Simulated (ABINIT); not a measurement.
# A GW chain in ABINIT: CsH (Fm-3m)

Aim: the G0W0 gap of CsH (Fm-3m) on PBEsol with spin-orbit coupling, step by step.

Main program and level: ABINIT 10.8.3; PBEsol and many-body steps on it, plane waves.

This is a report of a sequence of runs, with most program output left out.

The database entry behind the starting cell differs from later determinations by our own check (0.1 to 0.3 % short, probably kX units), so it need not match the best structure at ambient conditions.

## (1) Set-up

It takes space group Fm-3m (No. 225, cubic). Conventional cell: a = 6.376 Å, b = 6.376 Å, c = 6.376 Å, α = 90.00°, β = 90.00°, γ = 90.00°. Nearest to Cs lie 6 H at 3.19 Å. H has 6 Cs at 3.19 Å nearest. Farther neighbours are not listed.

The cell and positions come from the Crystallography Open Database and are kept as given unless a step says otherwise.

## (2) Ground state

This step: ABINIT 10.8.3; DFT, PBEsol with spin-orbit coupling, plane waves, norm-conserving pseudopotentials.

The ground-state density comes first.

run.abi

```
acell 3*1.0 Angstrom
rprim 
  -0.000000000000 3.188000000000 3.188000000000
  3.188000000000 -0.000000000000 3.188000000000
  3.188000000000 3.188000000000 -0.000000000000
ntypat 2
znucl 55 1
natom 2
typat 1 2
xred 
  0.000000000000 0.000000000000 0.000000000000
  0.500000000000 0.500000000000 0.500000000000
pp_dirpath "pseudos"
pseudos "Cs.upf, H.upf"
ecut 32
nspinor 2
ngkpt 4 4 4
nshiftk 1
shiftk 0 0 0
kptopt 1
chksymbreak 0
nband 20
occopt 1
tolvrs 1e-10
nstep 60
prtwf 0
optforces 0
optstress 0
indata_prefix "in"
outdata_prefix "out"
tmpdata_prefix "tmp"
```

The run is started by

```bash
$ OMP_NUM_THREADS=1 mpirun -n 4 abinit run.abi > log
```

Wall time 16 s (4 MPI ranks of Arm Neoverse V2, shared host); peak memory 0.33 GiB; 64 s of CPU time.

This step gave:

- total energy: -652.3721 eV
- gap: 2.143 eV
- k of the valence top: 0.5, 0, 0
- k of the conduction bottom: 0.5, 0, 0
- least direct gap: 2.143 eV

The gap is direct, at (0.500, 0.000, 0.000).

## (3) Bands along the symmetry lines

The cheap functional maps the bands first; the places of the edges decide which points the dearer methods must see.

run.abi

```
acell 3*1.0 Angstrom
rprim 
  -0.000000000000 3.188000000000 3.188000000000
  3.188000000000 -0.000000000000 3.188000000000
  3.188000000000 3.188000000000 -0.000000000000
ntypat 2
znucl 55 1
natom 2
typat 1 2
xred 
  0.000000000000 0.000000000000 0.000000000000
  0.500000000000 0.500000000000 0.500000000000
pp_dirpath "pseudos"
pseudos "Cs.upf, H.upf"
ecut 32
nspinor 2
iscf -2
irdden 1
kptopt 0
nkpt 26
kpt 
  0.00000000 0.00000000 0.00000000
  0.12500000 0.00000000 0.12500000
  0.25000000 0.00000000 0.25000000
  0.37500000 0.00000000 0.37500000
  0.50000000 0.00000000 0.50000000
  0.53125000 0.06250000 0.53125000
  0.56250000 0.12500000 0.56250000
  0.59375000 0.18750000 0.59375000
  0.62500000 0.25000000 0.62500000
  0.37500000 0.37500000 0.75000000
  0.28125000 0.28125000 0.56250000
  0.18750000 0.18750000 0.37500000
  0.09375000 0.09375000 0.18750000
  0.00000000 0.00000000 0.00000000
  0.12500000 0.12500000 0.12500000
  0.25000000 0.25000000 0.25000000
  0.37500000 0.37500000 0.37500000
  0.50000000 0.50000000 0.50000000
  0.50000000 0.43750000 0.56250000
  0.50000000 0.37500000 0.62500000
  0.50000000 0.31250000 0.68750000
  0.50000000 0.25000000 0.75000000
  0.50000000 0.18750000 0.68750000
  0.50000000 0.12500000 0.62500000
  0.50000000 0.06250000 0.56250000
  0.50000000 0.00000000 0.50000000
istwfk *1
nband 26
nbdbuf 6
tolwfr 1e-08
nstep 40
prtwf 0
prtvol 0
indata_prefix "in"
outdata_prefix "out"
tmpdata_prefix "tmp"
```

Elapsed: 43 s, on 4 MPI ranks; peak memory 0.35 GiB; 2.9 min of CPU time.

Numbers from this step:

```
gap                        : 2.143 eV
k of the valence top       : 0.5, 0.5, 0.5
k of the conduction bottom : 0.5, 0.5, 0.5
least direct gap           : 2.143 eV
```

The gap is 2.143 eV, as in the run before at this level.

Electronic bands along the path, in eV, zero at the top of the highest filled band; v1 is the highest filled band, c1 the lowest empty one:

```csv
point,v4,v3,v2,v1,c1,c2,c3,c4
Γ,-7.35,-7.35,-1.78,-1.78,5.12,5.12,5.12,5.12
halfway,-7.51,-7.51,-1.02,-1.02,3.80,3.80,4.20,4.20
X,-7.66,-7.66,-1.18,-1.18,3.06,3.06,5.45,5.45
halfway,-7.68,-7.68,-1.06,-1.06,3.18,3.18,5.21,5.21
U,-7.70,-7.70,-0.78,-0.78,3.34,3.34,4.72,4.72
jump to K,-7.70,-7.70,-0.78,-0.78,3.34,3.34,4.72,4.72
halfway,-7.48,-7.48,-0.73,-0.73,3.55,3.55,4.08,4.08
Γ,-7.35,-7.35,-1.78,-1.78,5.12,5.12,5.12,5.12
halfway,-7.41,-7.41,-0.95,-0.95,3.51,3.51,5.12,5.12
L,-7.46,-7.46,0.00,0.00,2.14,2.14,4.65,4.65
halfway,-7.61,-7.61,-0.40,-0.40,2.93,2.93,4.40,4.40
W,-7.78,-7.78,-0.74,-0.74,4.01,4.01,4.14,4.14
halfway,-7.71,-7.71,-0.97,-0.97,3.33,3.33,4.98,4.98
X,-7.66,-7.66,-1.18,-1.18,3.06,3.06,5.45,5.45
```

## (4) Empty states on the mesh, 4×4×4 mesh, 78 bands

The sums over transitions need many empty states on a uniform mesh; this step solves for them.

run.abi

```
acell 3*1.0 Angstrom
rprim 
  -0.000000000000 3.188000000000 3.188000000000
  3.188000000000 -0.000000000000 3.188000000000
  3.188000000000 3.188000000000 -0.000000000000
ntypat 2
znucl 55 1
natom 2
typat 1 2
xred 
  0.000000000000 0.000000000000 0.000000000000
  0.500000000000 0.500000000000 0.500000000000
pp_dirpath "pseudos"
pseudos "Cs.upf, H.upf"
ecut 32
nspinor 2
ngkpt 4 4 4
nshiftk 1
shiftk 0 0 0
kptopt 1
chksymbreak 0
iscf -2
irdden 1
istwfk *1
nband 78
nbdbuf 6
tolwfr 1e-09
nstep 60
prtvol 0
indata_prefix "in"
outdata_prefix "out"
tmpdata_prefix "tmp"
```

It took 43 s on 4 MPI ranks; peak memory 0.37 GiB; 2.9 min of CPU time.

Numbers from this step:

| Quantity | Value |
| --- | --- |
| gap | 2.143 eV |
| k of the valence top | 0.5, 0, 0 |
| k of the conduction bottom | 0.5, 0, 0 |
| least direct gap | 2.143 eV |
| k points computed | 8 |
| lowest point of the top converged band, above the valence top | 25.48 eV |

On this mesh the gap is 2.143 eV.

## (5) Screening, 4×4×4 mesh, 72 bands, screening to 98 eV

The RPA dielectric matrix is built and inverted for each q.

This step: RPA screening on PBEsol with spin-orbit coupling, plane waves, norm-conserving pseudopotentials.

Edit run.abi of step 4 so:

```diff
@@ -21,10 +21,11 @@
 chksymbreak 0
-iscf -2
-irdden 1
 istwfk *1
-nband 78
-nbdbuf 6
-tolwfr 1e-09
-nstep 60
-prtvol 0
+occopt 1
+irdwfk 1
+optdriver 3
+nband 72
+ecuteps 3.6
+inclvkb 0
+awtr 1
+symchi 1
 indata_prefix "in"
```

The job ended after 28 s (4 MPI ranks; peak memory 1.1 GiB).

This step gave:

```
ε∞ with local fields, on this mesh, along the program's q direction : 2.955
the same without local fields                                       : 3.400
plasma frequency                                                    : 14.59 eV
plane waves in the screening matrix                                 : 137
```

Local fields lower ε∞ by 13 %.

## (6) Self-energy, 4×4×4 mesh, 72 bands, screening to 98 eV

The self-energy is evaluated for the states that the input lists, and the levels follow from it, in one-shot runs by the linearised quasiparticle equation.

This step: G0W0 on PBEsol with spin-orbit coupling, plane waves, norm-conserving pseudopotentials.

Edit run.abi of step 5 so:

```diff
@@ -24,8 +24,17 @@
 irdwfk 1
-optdriver 3
+optdriver 4
 nband 72
+gwcalctyp 0
+ecutsigx 32
+symsigma 0
+nkptgw 2
+kptgw 
+  0.5000000000 0.0000000000 0.0000000000
+  0.0000000000 0.0000000000 0.0000000000
+bdgw 
+  7 14
+  5 14
 ecuteps 3.6
-inclvkb 0
-awtr 1
-symchi 1
+irdscr 1
+ppmodel 1
 indata_prefix "in"
```

Elapsed: 57 s, on 4 MPI ranks; peak memory 1.1 GiB.

This step gave:

```
G0W0 gap on the points computed              : 4.073 eV
starting gap on the mesh                     : 2.143 eV
k of the valence top                         : 0.5, 0, 0
k of the conduction bottom                   : 0.5, 0, 0
Z at the valence top                         : 0.78
Z at the conduction bottom                   : 0.836
least direct G0W0 gap on the computed points : 4.073 eV
```

The gap on the mesh goes from 2.14 eV to 4.07 eV, a correction of +1.93 eV.

Limits: finite bands, cutoff and mesh; screening head approximate. v1 is the top filled band, c1 the lowest empty one. The levels before and after the correction (eV, zero at the valence-band top of each column):

```csv
,conduction bottom,valence top
Kohn-Sham,2.14,0.00
G0W0,4.07,0.00
```

```csv
,level,energy (eV)
Kohn-Sham,(0.5 0 0) v4-v3,-7.457
Kohn-Sham,(0.5 0 0) v2-v1,0.000
Kohn-Sham,(0.5 0 0) c1-c2,2.143
Kohn-Sham,(0.5 0 0) c3-c4,4.649
G0W0,(0.5 0 0) v4-v3,-7.865
G0W0,(0.5 0 0) v2-v1,0.000
G0W0,(0.5 0 0) c1-c2,4.073
G0W0,(0.5 0 0) c3-c4,6.976
```

## (7) Where the time went

Times are wall times on 4 MPI ranks of Arm Neoverse V2, shared host, good to a factor of about two.

```csv
step,time,share,memory (GiB)
ground state,16 s,9 %,0.33
bands along the symmetry lines,43 s,23 %,0.35
empty states on the mesh,43 s,23 %,0.37
screening,28 s,15 %,1.1
self-energy,57 s,30 %,1.1
```

## (8) Summary of results

| Property | Result |
| --- | --- |
| PBEsol gap | 2.14 eV, direct |
| G0W0 gap on the mesh | 4.07 eV |
| GW settings | 4×4×4 mesh, 72 bands, screening to 98 eV, Godby-Needs plasmon pole |
| known limits | not at the basis limit; screening head approximate |

G0W0 moves the gap on the mesh from 2.14 eV to 4.07 eV (+1.93 eV), with Z of 0.78 and 0.84 at the edges. Local fields lower the RPA ε∞ on this mesh from 3.40 to 2.96. Only 2 of the mesh's irreducible points were corrected, so a valley elsewhere could overtake. Bands and cutoff are finite, so the gap is not at the basis limit. The miss can reach some tenths of an eV and take either sign; the mesh is an error of its own. In the G0W0 run levels were corrected at 2 k points alone, so a gap called «on the mesh» is the least over those, and an edge elsewhere would be missed. The long-wavelength limit of the screening leaves out the non-local commutator, which shifts ε∞.

[Paths, hosts, dates, memory and timing lines, banners, echoed tables and standing remarks are left out of the program output.]

[Logs are printed without paths, hosts, clocks, repeated set-up lines and the standing remarks that a program may print on its own settings, such as how far it seeks lower states.]

[Runs of the session that timed out or met a known fault of the program may be left out.]

[Hosts, paths, dates, database ids (printed as entryN), source tags and the programs' standing remarks are cut or masked in the printed files.]

[G0W0 gaps are taken among the corrected bands and points alone; a level outside them can change the order at an edge.]

[Where the unnamed code stands beside ABINIT at settings called matched, ABINIT's density can come from a denser mesh and the files from another edition; pairs whose starting gaps differed by over 0.03 eV were left out, so agreement reads better than it is.]
